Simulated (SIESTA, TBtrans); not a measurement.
# point contact of two Au(111) tips, apexes (Au and Au) 2.8 Å apart as built, 3 x 3 cell: electron transport, first of a series

The experiment to be met: in break junctions of the monovalent metals, Au among them, the last plateau before tunnelling lies close to 1 G0 and is taken as a one-atom contact (Quantum properties of atomic-sized conductors (review, 2002), arXiv cond-mat/0208239). Aim: the trend of the conductance over a series that starts from point contact of two Au(111) tips, apexes (Au and Au) 2.8 Å apart as built, 3 x 3 cell. The current runs along the third cell vector; the first and last atoms are layers of the leads.

Program: SIESTA 5.4.2 and TBtrans 5.4.2. Level of theory: PBEsol, numerical atomic orbitals (SZP), PseudoDojo norm-conserving files converted to PSML; Green functions with half-infinite leads, in the first sound run; inputs show where later runs differ. Results are calculated unless marked as measured.

## Step 1: Starting point

The cell holds 71 atoms: 71 Au. Its edges and angles: a = 8.846 Å, b = 8.846 Å, c = 26.635 Å, α = 90.0°, β = 90.0°, γ = 60.0°. Regions: left electrode layer, 27 atoms (27 Au); scattering region, 17 atoms (17 Au); right electrode layer, 27 atoms (27 Au). The structure's axis is c.

As a file:

```xyz
71
Lattice="8.8459 0.0000 0.0000 4.4230 7.6608 0.0000 0.0000 0.0000 26.6348" Properties=species:S:1:pos:R:3 pbc="T T T"
Au    0.0000    0.0000    1.2038
Au    1.4743    2.5536    1.2038
Au    2.9486    5.1072    1.2038
Au    2.9486    0.0000    1.2038
Au    4.4230    2.5536    1.2038
Au    5.8973    5.1072    1.2038
Au    5.8973    0.0000    1.2038
Au    7.3716    2.5536    1.2038
Au    8.8459    5.1072    1.2038
Au    1.4743    0.8512    3.6113
Au    2.9486    3.4048    3.6113
Au    4.4230    5.9584    3.6113
Au    4.4230    0.8512    3.6113
Au    5.8973    3.4048    3.6113
Au    7.3716    5.9584    3.6113
Au    7.3716    0.8512    3.6113
Au    8.8459    3.4048    3.6113
Au   10.3202    5.9584    3.6113
Au    2.9486    1.7024    6.0189
Au    4.4230    4.2560    6.0189
Au    5.8973    6.8096    6.0189
Au    5.8973    1.7024    6.0189
Au    7.3716    4.2560    6.0189
Au    8.8459    6.8096    6.0189
Au    8.8459    1.7024    6.0189
Au   10.3202    4.2560    6.0189
Au   11.7945    6.8096    6.0189
Au    5.8973    5.1072    8.4264
Au    4.4230    2.5536    8.4264
Au    7.3716    2.5536    8.4264
Au    5.8973    3.4048   10.7136
Au    5.8973    3.4048   13.5136
Au    5.8973    5.1072   15.8008
Au    4.4230    2.5536   15.8008
Au    7.3716    2.5536   15.8008
Au    2.9486    1.7024   18.2083
Au    4.4230    4.2560   18.2083
Au    5.8973    6.8096   18.2083
Au    5.8973    1.7024   18.2083
Au    7.3716    4.2560   18.2083
Au    8.8459    6.8096   18.2083
Au    8.8459    1.7024   18.2083
Au   10.3202    4.2560   18.2083
Au   11.7945    6.8096   18.2083
Au    0.0000    0.0000   20.6159
Au    1.4743    2.5536   20.6159
Au    2.9486    5.1072   20.6159
Au    2.9486    0.0000   20.6159
Au    4.4230    2.5536   20.6159
Au    5.8973    5.1072   20.6159
Au    5.8973    0.0000   20.6159
Au    7.3716    2.5536   20.6159
Au    8.8459    5.1072   20.6159
Au    1.4743    0.8512   23.0234
Au    2.9486    3.4048   23.0234
Au    4.4230    5.9584   23.0234
Au    4.4230    0.8512   23.0234
Au    5.8973    3.4048   23.0234
Au    7.3716    5.9584   23.0234
Au    7.3716    0.8512   23.0234
Au    8.8459    3.4048   23.0234
Au   10.3202    5.9584   23.0234
Au    2.9486    1.7024   25.4310
Au    4.4230    4.2560   25.4310
Au    5.8973    6.8096   25.4310
Au    5.8973    1.7024   25.4310
Au    7.3716    4.2560   25.4310
Au    8.8459    6.8096   25.4310
Au    8.8459    1.7024   25.4310
Au   10.3202    4.2560   25.4310
Au   11.7945    6.8096   25.4310
```

## Step 2: Bulk run of the lead

The half-infinite leads enter through self-energies, which come from the Hamiltonian of one bulk principal layer. This run also gives the lead's Fermi level, to which the junction is matched.

Input file ELEC.fdf:

```
SystemLabel ELEC
NumberOfAtoms 27
NumberOfSpecies 1
%block ChemicalSpeciesLabel
  1 79 Au
%endblock ChemicalSpeciesLabel
LatticeConstant 1.0 Ang
%block LatticeVectors
  8.845906 0.000000 0.000000
  4.422953 7.660779 0.000000
  0.000000 0.000000 7.222652
%endblock LatticeVectors
AtomicCoordinatesFormat Ang
%block AtomicCoordinatesAndAtomicSpecies
  0.000000 0.000000 1.203775 1
  1.474318 2.553593 1.203775 1
  2.948635 5.107186 1.203775 1
  2.948635 0.000000 1.203775 1
  4.422953 2.553593 1.203775 1
  5.897271 5.107186 1.203775 1
  5.897271 0.000000 1.203775 1
  7.371588 2.553593 1.203775 1
  8.845906 5.107186 1.203775 1
  1.474318 0.851198 3.611326 1
  2.948635 3.404791 3.611326 1
  4.422953 5.958384 3.611326 1
  4.422953 0.851198 3.611326 1
  5.897271 3.404791 3.611326 1
  7.371588 5.958384 3.611326 1
  7.371588 0.851198 3.611326 1
  8.845906 3.404791 3.611326 1
  10.320223 5.958384 3.611326 1
  2.948635 1.702395 6.018877 1
  4.422953 4.255988 6.018877 1
  5.897271 6.809581 6.018877 1
  5.897271 1.702395 6.018877 1
  7.371588 4.255988 6.018877 1
  8.845906 6.809581 6.018877 1
  8.845906 1.702395 6.018877 1
  10.320223 4.255988 6.018877 1
  11.794541 6.809581 6.018877 1
%endblock AtomicCoordinatesAndAtomicSpecies
XC.Functional GGA
XC.Authors PBEsol
PAO.BasisSize SZP
PAO.EnergyShift 0.01 Ry
PAO.SplitNorm 0.15
Mesh.Cutoff 300 Ry
ElectronicTemperature 300 K
Spin non-polarized
MaxSCFIterations 200
SCF.MustConverge true
SCF.DM.Tolerance 0.0001
SCF.H.Tolerance 0.001 eV
SCF.Mixer.Method Pulay
SCF.Mixer.Weight 0.05
SCF.Mixer.History 10
WriteMullikenPop 1
%block kgrid.MonkhorstPack
  4 0 0 0.0
  0 4 0 0.0
  0 0 14 0.0
%endblock kgrid.MonkhorstPack
Diag.ParallelOverK true
TS.HS.Save true
TS.DE.Save true
```

Command:

```sh
> OMP_NUM_THREADS=1 mpirun -n 4 siesta ELEC.fdf > s0.lead.out
```

The log of the run:

```text
[set-up: chosen lines alone; mixer, timer, moment and ruler lines and repeats of a warning are left out throughout]
                           *  WELCOME TO SIESTA  *
reinit: Reading from file ELEC.fdf
reinit: System Label: ELEC
Semicore shell(s) with  8 electrons included in the valence for Au
%block PAO.Basis                 # Define Basis set
# WARNING: This information might be incomplete!
Au                    5                    # Species label, number of l-shells
 n=5   0   1                         # n, l, Nzeta
   2.437
   1.000
 n=6   0   1                         # n, l, Nzeta
   6.081
   1.000
 n=5   1   1                         # n, l, Nzeta
   2.873
   1.000
 n=6   1   1                         # n, l, Nzeta
   6.081
   1.000
 n=5   2   1                         # n, l, Nzeta
   4.658
   1.000
%endblock PAO.Basis
siesta: System type = bulk
initatomlists: Number of atoms, orbitals, and projectors:     27   351   675
redata: Spin configuration                          = none
redata: Mesh Cutoff                                 =   300.0000 Ry
redata: Max. number of SCF Iter                     =      200
Total number of electrons:   513.000000
siesta: k-grid: Number of k-points = 124
Attempting to read DM from file... Failed...
InitMesh: MESH = 80 x 80 x 80 = 512000
InitMesh: Mesh cutoff (required, used) =   300.000   301.395 Ry
[...]
iscf     Eharris(eV)        E_KS(eV)     FreeEng(eV)     dDmax    Ef(eV) dHmax(eV)
   scf:    1  -108194.316812  -108223.013104  -108223.058356  0.646805  0.623225  9.515730
   scf:    2  -108236.164235  -108229.648811  -108229.693041  0.013289  0.401962  8.723550
   scf:    3  -108284.515125  -108264.127783  -108264.145669  0.139419 -1.663921  0.072787
   scf:    4  -108264.113254  -108264.121016  -108264.138833  0.001178 -1.689055  0.063716
   scf:    5  -108264.140738  -108264.133218  -108264.151588  0.002913 -1.718727  0.008264
   scf:    6  -108264.128875  -108264.131321  -108264.149790  0.000881 -1.715869  0.036599
   scf:    7  -108264.134805  -108264.133354  -108264.151672  0.000996 -1.714856  0.002915
   scf:    8  -108264.133405  -108264.133381  -108264.151682  0.000090 -1.714339  0.001044
mix: Pulay -- inversion failed, > SVD [rank/size] 3 / 7
   scf:    9  -108264.133376  -108264.133378  -108264.151682  0.000020 -1.714703  0.000312
SCF Convergence by DM+H criterion
max |DM_out - DM_in|         :     0.0000203388
max |H_out - H_in|      (eV) :     0.0003121333
SCF cycle converged after 9 iterations
[...]
siesta: E_KS(eV) =          -108264.1334
[...]
Max    0.013420    constrained
[...]
siesta: Final energy (eV):
siesta:  Band Struct. =  -17073.582855
siesta:       Kinetic =   31041.709962
siesta:       Hartree =   19832.743413
siesta:         Edftu =       0.000000
siesta:       Eso     =       0.000000
siesta:    Ext. field =       0.000000
siesta:         Exch. =  -17233.554666
siesta:         Corr. =   -1178.550907
siesta:     Bulk bias =       0.000000
siesta:   Exch.-corr. =  -18412.105574
siesta:  Ion-electron =  -74147.766754
siesta:       Ion-ion =  -66578.714426
siesta:       Ekinion =       0.000000
siesta: D3 dispersion =       0.000000
siesta:         Total = -108264.133378
siesta:         Fermi =      -1.714703
[...]
WARNING: BASIS_ENTHALPY and BASIS_HARRIS_ENTHALPY files are deprecated. They will be removed in future releases.
[...]
Mulliken Atomic Populations:
Atom #   charge [q] valence [e]  Species
     1     0.000024   18.999976  Au
     2    -0.000008   19.000008  Au
     3    -0.000008   19.000008  Au
     4    -0.000007   19.000007  Au
     5     0.000025   18.999975  Au
     6    -0.000008   19.000008  Au
     7    -0.000008   19.000008  Au
     8    -0.000007   19.000007  Au
     9    -0.000001   19.000001  Au
    10    -0.000015   19.000015  Au
    11     0.000003   18.999997  Au
    12    -0.000015   19.000015  Au
    13     0.000003   18.999997  Au
    14     0.000003   18.999997  Au
    15     0.000007   18.999993  Au
    16    -0.000015   19.000015  Au
    17     0.000007   18.999993  Au
    18     0.000007   18.999993  Au
    19    -0.000002   19.000002  Au
    20    -0.000002   19.000002  Au
    21     0.000005   18.999995  Au
    22    -0.000003   19.000003  Au
    23     0.000002   18.999998  Au
    24     0.000002   18.999998  Au
    25     0.000005   18.999995  Au
    26     0.000002   18.999998  Au
    27     0.000005   18.999995  Au
--------------------
 Total    -0.000000
[...]
Job completed
Job completed
```

The job ended after 60 s (4 MPI ranks of Arm Neoverse V1, shared host; peak memory 0.86 GiB).

Numbers from this step:

- free energy: -108264.1517 eV
- Fermi energy: -1.715 eV
- orbitals: 351
- largest coupling past the next principal layer: 0 eV

SIESTA lists orbital radii in bohr. The longest on the lead's atoms, 6.08 bohr, is 3.22 Å, so two such orbitals overlap up to 6.44 Å; the nearest atoms of layers two apart are 9.78 Å apart. The projectors of the pseudopotentials let the Hamiltonian reach a little farther than the overlap.

A principal layer may touch only the next one. The stored Hamiltonian has no element past the next layer.

## Step 3: The junction at zero bias, case apex distance 2.8 Å

This step: PBEsol, numerical atomic orbitals (SZP), PseudoDojo norm-conserving files converted to PSML; periodic run of the junction (SIESTA 5.4.2).

The junction runs as a periodic cell, and its Hamiltonian is saved for the transmission.

Input file DEV.fdf:

```
SystemLabel DEV
NumberOfAtoms 71
NumberOfSpecies 1
%block ChemicalSpeciesLabel
  1 79 Au
%endblock ChemicalSpeciesLabel
LatticeConstant 1.0 Ang
%block LatticeVectors
  8.845906 0.000000 0.000000
  4.422953 7.660779 0.000000
  0.000000 0.000000 26.634751
%endblock LatticeVectors
AtomicCoordinatesFormat Ang
%block AtomicCoordinatesAndAtomicSpecies
  0.000000 0.000000 1.203775 1
  1.474318 2.553593 1.203775 1
  2.948635 5.107186 1.203775 1
  2.948635 0.000000 1.203775 1
  4.422953 2.553593 1.203775 1
  5.897271 5.107186 1.203775 1
  5.897271 0.000000 1.203775 1
  7.371588 2.553593 1.203775 1
  8.845906 5.107186 1.203775 1
  1.474318 0.851198 3.611326 1
  2.948635 3.404791 3.611326 1
  4.422953 5.958384 3.611326 1
  4.422953 0.851198 3.611326 1
  5.897271 3.404791 3.611326 1
  7.371588 5.958384 3.611326 1
  7.371588 0.851198 3.611326 1
  8.845906 3.404791 3.611326 1
  10.320223 5.958384 3.611326 1
  2.948635 1.702395 6.018877 1
  4.422953 4.255988 6.018877 1
  5.897271 6.809581 6.018877 1
  5.897271 1.702395 6.018877 1
  7.371588 4.255988 6.018877 1
  8.845906 6.809581 6.018877 1
  8.845906 1.702395 6.018877 1
  10.320223 4.255988 6.018877 1
  11.794541 6.809581 6.018877 1
  5.897271 5.107186 8.426427 1
  4.422953 2.553593 8.426427 1
  7.371588 2.553593 8.426427 1
  5.897271 3.404791 10.713600 1
  5.897271 3.404791 13.513600 1
  5.897271 5.107186 15.800773 1
  4.422953 2.553593 15.800773 1
  7.371588 2.553593 15.800773 1
  2.948635 1.702395 18.208324 1
  4.422953 4.255988 18.208324 1
  5.897271 6.809581 18.208324 1
  5.897271 1.702395 18.208324 1
  7.371588 4.255988 18.208324 1
  8.845906 6.809581 18.208324 1
  8.845906 1.702395 18.208324 1
  10.320223 4.255988 18.208324 1
  11.794541 6.809581 18.208324 1
  0.000000 0.000000 20.615875 1
  1.474318 2.553593 20.615875 1
  2.948635 5.107186 20.615875 1
  2.948635 0.000000 20.615875 1
  4.422953 2.553593 20.615875 1
  5.897271 5.107186 20.615875 1
  5.897271 0.000000 20.615875 1
  7.371588 2.553593 20.615875 1
  8.845906 5.107186 20.615875 1
  1.474318 0.851198 23.023425 1
  2.948635 3.404791 23.023425 1
  4.422953 5.958384 23.023425 1
  4.422953 0.851198 23.023425 1
  5.897271 3.404791 23.023425 1
  7.371588 5.958384 23.023425 1
  7.371588 0.851198 23.023425 1
  8.845906 3.404791 23.023425 1
  10.320223 5.958384 23.023425 1
  2.948635 1.702395 25.430976 1
  4.422953 4.255988 25.430976 1
  5.897271 6.809581 25.430976 1
  5.897271 1.702395 25.430976 1
  7.371588 4.255988 25.430976 1
  8.845906 6.809581 25.430976 1
  8.845906 1.702395 25.430976 1
  10.320223 4.255988 25.430976 1
  11.794541 6.809581 25.430976 1
%endblock AtomicCoordinatesAndAtomicSpecies
XC.Functional GGA
XC.Authors PBEsol
PAO.BasisSize SZP
PAO.EnergyShift 0.01 Ry
PAO.SplitNorm 0.15
Mesh.Cutoff 300 Ry
ElectronicTemperature 300 K
Spin non-polarized
MaxSCFIterations 200
SCF.MustConverge true
SCF.DM.Tolerance 0.0001
SCF.H.Tolerance 0.001 eV
SCF.Mixer.Method Pulay
SCF.Mixer.Weight 0.05
SCF.Mixer.History 10
WriteMullikenPop 1
%block kgrid.MonkhorstPack
  4 0 0 0.0
  0 4 0 0.0
  0 0 2 0.0
%endblock kgrid.MonkhorstPack
%block TS.Elecs
  Left
  Right
%endblock TS.Elecs
%block TS.Elec.Left
  HS ELEC.TSHS
  chemical-potential Left
  semi-inf-direction -A3
  electrode-position 1
  bulk false
  Eta 0.0001 eV
  Out-of-core true
  tbt.Out-of-core false
%endblock TS.Elec.Left
%block TS.Elec.Right
  HS ELEC.TSHS
  chemical-potential Right
  semi-inf-direction +A3
  electrode-position end -1
  bulk false
  Eta 0.0001 eV
  Out-of-core true
  tbt.Out-of-core false
%endblock TS.Elec.Right
%block TS.ChemPots
  Left
  Right
%endblock TS.ChemPots
%block TS.ChemPot.Left
  mu V/2
  contour.eq
    begin
      C-Left
      T-Left
    end
%endblock TS.ChemPot.Left
%block TS.Contour.C-Left
  part circle
  from -130.0 eV + V/2 to -10 kT + V/2
  points 40
  method g-legendre
%endblock TS.Contour.C-Left
%block TS.Contour.T-Left
  part tail
  from prev to inf
  points 10
  method g-fermi
%endblock TS.Contour.T-Left
%block TS.ChemPot.Right
  mu -V/2
  contour.eq
    begin
      C-Right
      T-Right
    end
%endblock TS.ChemPot.Right
%block TS.Contour.C-Right
  part circle
  from -130.0 eV - V/2 to -10 kT - V/2
  points 40
  method g-legendre
%endblock TS.Contour.C-Right
%block TS.Contour.T-Right
  part tail
  from prev to inf
  points 10
  method g-fermi
%endblock TS.Contour.T-Right
TS.Elecs.Neglect.Principal true
TS.Contours.Eq.Pole 2.5 eV
%block TS.Contours.nEq
  neq
%endblock TS.Contours.nEq
%block TS.Contour.nEq.neq
  part line
  from -|V|/2 - 5 kT to |V|/2 + 5 kT
  delta 0.02 eV
  method mid-rule
%endblock TS.Contour.nEq.neq
SaveElectrostaticPotential true
DM.UseSaveDM true
SolutionMethod diagon
TS.HS.Save true
```

Command:

```sh
> OMP_NUM_THREADS=1 mpirun -n 4 siesta DEV.fdf > s0.scf0.out
```

The log of the run:

```text
[set-up: chosen lines alone; mixer, timer, moment and ruler lines and repeats of a warning are left out throughout]
                           *  WELCOME TO SIESTA  *
reinit: Reading from file DEV.fdf
reinit: System Label: DEV
Semicore shell(s) with  8 electrons included in the valence for Au
# WARNING: This information might be incomplete!
siesta: System type = bulk
initatomlists: Number of atoms, orbitals, and projectors:     71   923  1775
redata: Spin configuration                          = none
redata: Mesh Cutoff                                 =   300.0000 Ry
redata: Max. number of SCF Iter                     =      200
Total number of electrons:  1349.000000
siesta: k-grid: Number of k-points = 23
Attempting to read DM from file... Failed...
InitMesh: MESH = 80 x 80 x 288 = 1843200
InitMesh: Mesh cutoff (required, used) =   300.000   301.395 Ry
[...]
iscf     Eharris(eV)        E_KS(eV)     FreeEng(eV)     dDmax    Ef(eV) dHmax(eV)
   scf:    1  -283921.133165  -284374.390916  -284374.433000  0.655486  0.227561 43.198064
   scf:    2  -283074.546263  -284213.956690  -284214.044680  0.488677 -0.292624 69.819467
   scf:    3  -284465.705473  -284572.280678  -284572.358308  0.435535 -0.269953 15.934516
   scf:    4  -284629.982877  -284626.922083  -284626.988398  0.136335 -1.322554 15.094538
   scf:    5  -284640.677713  -284634.435506  -284634.506178  0.011992 -1.377728 12.197724
   scf:    6  -284657.410084  -284656.595164  -284656.683686  0.066438 -1.678937  8.046612
   scf:    7  -284674.012495  -284667.008720  -284667.069744  0.044998 -2.221645  5.755414
   scf:    8  -284671.052828  -284669.427965  -284669.482418  0.014293 -2.329413  3.544952
   scf:    9  -284670.535733  -284670.366800  -284670.419414  0.022321 -2.333723  0.609072
   scf:   10  -284670.369365  -284670.411504  -284670.464871  0.007314 -2.313419  0.662081
   scf:   11  -284670.328676  -284670.384214  -284670.437168  0.003798 -2.333010  0.959215
   scf:   12  -284670.490587  -284670.477568  -284670.530039  0.006048 -2.331072  0.082027
   scf:   13  -284670.476118  -284670.477959  -284670.530420  0.002488 -2.332091  0.107535
   scf:   14  -284670.481438  -284670.480222  -284670.532807  0.001256 -2.329401  0.034060
   scf:   15  -284670.479104  -284670.479928  -284670.532627  0.000488 -2.330106  0.085964
   scf:   16  -284670.480820  -284670.480671  -284670.533398  0.000941 -2.331620  0.027450
   scf:   17  -284670.480700  -284670.480691  -284670.533443  0.000126 -2.331992  0.010920
   scf:   18  -284670.480755  -284670.480727  -284670.533545  0.000151 -2.332974  0.009093
   scf:   19  -284670.480673  -284670.480704  -284670.533582  0.000109 -2.334020  0.004647
   scf:   20  -284670.480709  -284670.480707  -284670.533584  0.000038 -2.334093  0.001569
   scf:   21  -284670.480695  -284670.480702  -284670.533590  0.000038 -2.334481  0.001112
   scf:   22  -284670.480704  -284670.480703  -284670.533591  0.000014 -2.334629  0.000723
SCF Convergence by DM+H criterion
max |DM_out - DM_in|         :     0.0000137827
max |H_out - H_in|      (eV) :     0.0007231485
SCF cycle converged after 22 iterations
[...]
siesta: E_KS(eV) =          -284670.4807
[...]
Max    2.031777    constrained
[...]
siesta: Final energy (eV):
siesta:  Band Struct. =  -45433.590248
siesta:       Kinetic =   81741.296340
siesta:       Hartree =  444592.760372
siesta:         Edftu =       0.000000
siesta:       Eso     =       0.000000
siesta:    Ext. field =       0.000000
siesta:         Exch. =  -45331.213660
siesta:         Corr. =   -3089.270702
siesta:     Bulk bias =       0.000000
siesta:   Exch.-corr. =  -48420.484362
siesta:  Ion-electron = -980510.663930
siesta:       Ion-ion =  217926.610877
siesta:       Ekinion =       0.000000
siesta: D3 dispersion =       0.000000
siesta:         Total = -284670.480703
siesta:         Fermi =      -2.334629
[...]
WARNING: BASIS_ENTHALPY and BASIS_HARRIS_ENTHALPY files are deprecated. They will be removed in future releases.
[...]
dhscf: Vacuum level (max, mean) =    1.560704    1.317955 eV
[...]
Job completed
Job completed
```

The job ended after 9.3 min (4 MPI ranks; peak memory 1.2 GiB).

This step gave:

- free energy: -284670.5336 eV
- Fermi energy: -2.335 eV
- orbitals: 923

This run is periodic; the leads' self-energies come in only at the next step. The largest force on an atom between the electrode layers is 2.5 eV/Å, so this geometry lies well off its minimum at this level.

(Part 1 of 4 ends here.)

[Logs are printed without paths, hosts, clocks, repeated set-up lines and the standing remarks that a program may print on its own settings, such as how far it seeks lower states.]

[Hosts, paths, dates, database ids (printed as entryN), source tags and the programs' standing remarks are cut or masked in the printed files.]

[The hand estimate by Mott's formula is printed only where it lies within 25 % of the full integral.]
